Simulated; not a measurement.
```
Polarisability and absorbance of two-dimensional PtI2 (model structure)
1.0
     4.06205    0.00000    0.00000
     2.03102    3.51784    0.00000
     0.00000    0.00000   18.09000
Pt I
1 2
Direct
  0.00000 0.00000 0.50000
  0.33333 0.33333 0.58539
  0.66667 0.66667 0.41461
# method: DFT, PBE, plane-wave PAW, default files, scalar-relativistic, independent-particle optical response without local fields (and 2 further levels or steps)
# program: unnamed code
# settings of one run: response mesh 18×18×1, line width 0.1 eV, carrier damping 0.1 eV, cutoff 420 eV, Fermi-Dirac occupations, smearing width 0.05 eV, geometry relaxed
# cost: 3 runs, 53 s in all on 4 threads of Intel Xeon Platinum 8488C (Sapphire Rapids), shared host (the runs of this entry)
# notes: Values taken over the cell’s volume include its vacuum. The program’s warnings: optics band completion and optics on partly filled bands. The Fermi-Dirac width of 0.05 eV acts as an electron temperature of 580 K in the carriers’ term. The carriers’ damping of 0.1 eV is typed, not computed; it shapes the response at the lowest energies. The run has no spin polarisation; magnetic order or correlation, untested here, could change the spectrum. Spin-orbit coupling is left out although heavy atoms are present.
# gap on the path: 0 eV
# strongest absorbance peak: 4.85 eV
# peak absorbance: 18.9 %
```

[Logs are printed without paths, hosts, clocks, repeated set-up lines and the standing remarks that a program may print on its own settings, such as how far it seeks lower states.]

[Hosts, paths, dates, database ids (printed as entryN), source tags and the programs' standing remarks are cut or masked in the printed files.]
